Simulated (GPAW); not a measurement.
# Near-edge structure at the As K edge of As on a P site in P, part 2 of 2

Aim: near-edge spectra at the defect, next to it and farther off in As on a P site in P.

GPAW 26.7.0; X-ray absorption from dipole matrix elements to empty bands, plane-wave PAW PBE.

So far. Step 7 (Spectrum with XCH, P atom 15): Main maxima below 22 eV (height): 1.2 eV (2.69), 4.4 eV (1.01), 7.1 eV (0.82), 11.7 eV (0.88) and 18.8 eV (0.88).  Step 7 (Spectrum with XCH, P atom 15): The total-energy difference is 2156.29 eV. One term is added: -15.96 eV, since the hole is spin-paired here and a spin-polarised one costs that much less in the free atom (computed apart). The photon energy is then 2140.33 eV. The functional leaves an error of a few eV in such absolute values.

**8. Spectrum with XCH, P atom 3**

The absorber has 2 P at 2.22 Å and 1 P at 2.27 Å (distorted pyramidal; 3.3 Å from the defect atom).

Contents of xas.py:

```python
import numpy as np
from ase import Atoms
from ase.parallel import parprint, paropen
from gpaw import GPAW, PW, FermiDirac, Mixer, MixerDif, setup_paths
from gpaw.test import gen
setup_paths.insert(0, '.')
gen('P', name='fch1s', xcname='PBE', corehole=(1, 0, 1), write_xml=True)
from gpaw.mpi import world
world.barrier()

atoms = Atoms('AsP15',
    cell=[[-1.6582, 5.242, -4.3793],
     [1.6582, -5.242, -4.3793],
     [-4.9746, -5.242, 0]],
    scaled_positions=[[0.7433592, 0.8239009, 0.6936398],
     [0.2405591, 0.3372602, 0.6988794],
     [0.9940795, 0.5892215, 0.2004362],
     [0.4918006, 0.0908322, 0.1977892],
     [0.7133168, 0.3665525, 0.5498373],
     [0.208358, 0.8668166, 0.5508002],
     [0.9641535, 0.1157486, 0.0519115],
     [0.4593127, 0.615025, 0.0535785],
     [0.5014049, 0.9112772, 0.8032799],
     [0.0080811, 0.4112764, 0.8012735],
     [0.7571955, 0.6635312, 0.2999288],
     [0.2583919, 0.1631123, 0.3032626],
     [0.5341176, 0.3848359, 0.9477638],
     [0.0495681, 0.8841562, 0.9572007],
     [0.7901114, 0.1433, 0.4387167],
     [0.286161, 0.6332097, 0.4517384]],
    pbc=True)
atoms.calc = calc = GPAW(legacy_gpaw=True, mode=PW(400, force_complex_dtype=True), xc='PBE', setups={2: 'fch1s'},
    kpts={'size': (2, 2, 2), 'gamma': True}, occupations=FermiDirac(0.04),
    charge=-1, mixer=Mixer(0.1, 5, 50), maxiter=150,
    convergence={'density': 0.0001, 'eigenstates': 1e-6}, txt='scf.txt')
energy = atoms.get_potential_energy() + calc.get_reference_energy()
ef = calc.get_fermi_level()
out = dict(energy=energy, fermi=ef, forces=atoms.get_forces().tolist())
parprint(f'all-electron energy {energy:.4f} eV, Fermi level {ef:.4f} eV')
ev = np.array([[calc.get_eigenvalues(k, s) for k in range(len(calc.get_ibz_k_points()))] for s in range(calc.get_number_of_spins())])
out['homo'], out['lumo'], out['counts'] = ev[ev < ef].max(), ev[ev > ef].min(), sorted(set((ev < ef).sum((0, 2)).tolist()))
out['filled'] = (ev[:, 0] < ef).sum(1).tolist()

from ase.units import Ha
from gpaw.xas import dipole_matrix_elements
nb = int(calc.get_number_of_electrons() / 2) + 143
top, nb = nb, nb + 8 + nb // 12
nscf = calc.fixed_density(kpts={'size': (2, 2, 2), 'gamma': True}, nbands=nb,
    convergence={'bands': top, 'eigenstates': 5e-3}, maxiter=60, txt='nscf.txt')
cell = atoms.cell.array
ops = [cell.T @ U.T @ np.linalg.inv(cell.T) for U in nscf.wfs.kd.symmetry.op_scc]
filled = [40]  # bands filled in the ground state, by spin
E = np.arange(-6, 28, 0.1)
fwhm = np.interp(E, [4, 25], [0.9, 3.5])
Y, X, zero, highest = 0, 0, 1e9, 1e9
for spin in range(nscf.get_number_of_spins()):
    wfs = nscf.wfs
    mine = wfs.bd.get_slice()  # this rank's bands
    A = dipole_matrix_elements(wfs.setups[2])
    eps = np.zeros((wfs.kd.nibzkpts, nb))
    d = np.zeros((3, A.shape[1], wfs.kd.nibzkpts, nb), complex)
    for kpt in wfs.kpt_u:
        if kpt.s == spin and 2 in kpt.P_ani:
            eps[kpt.k, mine] = kpt.eps_n * Ha
            d[:, :, kpt.k, mine] = (kpt.weight * wfs.nspins / 2) ** 0.5 * np.inner(A, kpt.P_ani[2])
    world.sum(eps)
    world.sum(d)
    T = np.einsum('amkn,bmkn->abkn', d, d.conj()).real
    T = sum(np.einsum('ai,ijkn,bj->abkn', R, T, R) for R in ops) / len(ops)
    empty = np.ones_like(eps, bool) & (np.arange(nb) >= filled[spin])
    zero, highest = min(zero, eps[empty].min()), min(highest, eps[:, top - 1].min())
    lines = [(eps, T, empty)] if spin == 0 else lines + [(eps, T, empty)]
for eps, T, empty in lines:
    f = np.einsum('aakn->akn', T).reshape(3, -1)
    x = eps.ravel() - zero
    w = np.interp(x, E, fwhm) / 2.35482
    g = np.exp(-0.5 * ((E[:, None] - x) / w) ** 2) / (w * (2 * np.pi) ** 0.5)
    Y = Y + (f * empty.ravel()) @ g.T
    X = X + (f * ~empty.ravel()) @ g.T
out.update(E=E.round(2).tolist(), xas=Y.tolist(), xes=X.tolist(), zero=zero, valid=highest - zero, nk=len(eps), nb=nb)
for i in range(0, len(E), 10):
    parprint(f'{E[i]:7.2f}', *(f'{v:10.3e}' for v in Y[:, i]))
import json
with paropen('out.json', 'w') as f:
    json.dump(out, f)
```

The run is started by

```sh
OMP_NUM_THREADS=1 mpirun -n 4 gpaw python xas.py
```

Wall time 78 s (4 MPI ranks of Arm Neoverse V2, shared host); peak memory 0.4 GiB.

The P K spectrum, P atom 3, excited-electron core hole (neutral cell) (energy from the bottom of the conduction band, which holds the excited electron; intensity scaled to a mean of 1 over the first 20 eV):

```
E (eV)  isotropic  ε ∥ x  ε ∥ y  ε ∥ z
  -2.0       0.00   0.00   0.00   0.00
  -1.0       0.01   0.01   0.01   0.00
   0.0       0.90   1.16   0.96   0.58
   1.0       2.52   2.68   2.17   2.70
   2.0       2.52   3.20   1.64   2.71
   3.0       1.14   1.33   1.09   0.99
   4.0       0.92   0.52   1.37   0.86
   5.0       0.83   1.03   0.54   0.91
   6.0       0.65   0.51   0.83   0.59
   7.0       0.81   0.83   0.75   0.86
   8.0       0.62   0.61   0.53   0.73
   9.0       0.61   0.58   0.65   0.61
  10.0       0.70   0.65   0.82   0.62
  11.0       0.85   0.83   1.01   0.70
  12.0       0.88   0.91   0.95   0.79
  13.0       0.87   0.87   0.86   0.89
  14.0       0.90   0.95   0.78   0.97
  15.0       0.85   0.95   0.62   0.97
  16.0       0.78   0.82   0.64   0.90
  17.0       0.80   0.81   0.80   0.81
  18.0       0.86   0.89   0.93   0.77
  19.0       0.86   0.86   0.91   0.80
  20.0       0.79   0.76   0.79   0.81
  21.0       0.72   0.70   0.71   0.76
  22.0       0.69   0.69   0.68   0.70
  23.0       0.65   0.67   0.65   0.63
```

Main maxima below 22 eV (height): 1.3 eV (2.60), 4.4 eV (0.95), 7.0 eV (0.81), 14.0 eV (0.90) and 18.5 eV (0.87). 

The total-energy difference is 2156.40 eV. With the free-atom term of -15.96 eV for this edge, the photon energy is 2140.44 eV.

**9. Site by site**

```
atom                                                                                       surroundings  onset shift (eV)  energy of the highest intensity below 22 eV
  15  1 P at 2.22 Å, 1 P at 2.25 Å and 1 As at 2.35 Å (distorted pyramidal; 2.4 Å from the defect atom)             +0.00                                          1.2
   3                  2 P at 2.22 Å and 1 P at 2.27 Å (distorted pyramidal; 3.3 Å from the defect atom)             +0.11                                          1.3
```

On one energy scale, from the first site's zero:

```
E (eV)  atom 15  atom 3
  -2.0     0.00    0.00
  -1.0     0.01    0.00
   0.0     0.98    0.68
   1.0     2.59    2.43
   2.0     2.50    2.55
   3.0     1.21    1.31
   4.0     0.95    0.90
   5.0     0.85    0.87
   6.0     0.63    0.64
   7.0     0.82    0.81
   8.0     0.65    0.64
   9.0     0.59    0.60
  10.0     0.64    0.69
  11.0     0.82    0.83
  12.0     0.87    0.89
  13.0     0.86    0.87
  14.0     0.87    0.90
  15.0     0.81    0.86
  16.0     0.76    0.79
  17.0     0.79    0.80
  18.0     0.85    0.86
  19.0     0.88    0.86
  20.0     0.83    0.80
  21.0     0.78    0.73
  22.0     0.73    0.69
  23.0     0.67    0.66
```

**10. What came out**

| Property | Result |
| --- | --- |
| absorber and edge | As K, atom 1 of the ground-state input (counted from 1) |
| surroundings | 2 P at 2.35 Å and 1 P at 2.40 Å (distorted pyramidal; the defect atom itself) |
| highest intensity below 22 eV | 1.6 eV above the zero, height 2.26 |

The As K edge of atom 1, with 2 P at 2.35 Å and 1 P at 2.40 Å (distorted pyramidal; the defect atom itself), has its highest intensity of the first 22 eV at 1.6 eV above the zero, 2.3 times the mean level of the first 20 eV (Gaussian full width 2.14 eV up to 4 eV, rising linearly to 3.5 eV at 25 eV). The P K spectra of the 2 sites differ in shape by up to 4 % r.m.s. after the best shift, and their zeros spread over 0.11 eV. At the As K edge of atom 1 polarisation matters most near 2.0 eV, where the curves differ by 0.6 on this scale. The script folds with a Gaussian, whereas the core hole's own line is a Lorentzian, so the onset is too steep and the first peak too high. In so small a cell the defects form an ordered array, and no site is far from one. The mesh is coarse (0.50 Å⁻¹ between points), so small maxima may be mesh ripples.

[Logs are printed without paths, hosts, clocks, repeated set-up lines and the standing remarks that a program may print on its own settings, such as how far it seeks lower states.]

[Hosts, paths, dates, database ids (printed as entryN), source tags and the programs' standing remarks are cut or masked in the printed files.]

[Lists of maxima count a maximum above −3 eV only where it reaches 4 % of the highest in the window and stands out from its surroundings by 2 % of it (1.5 % where it reaches 55 %); shoulders and weaker maxima are passed over, and of the rest the first, up to two pre-edge ones and the few strongest are named.]
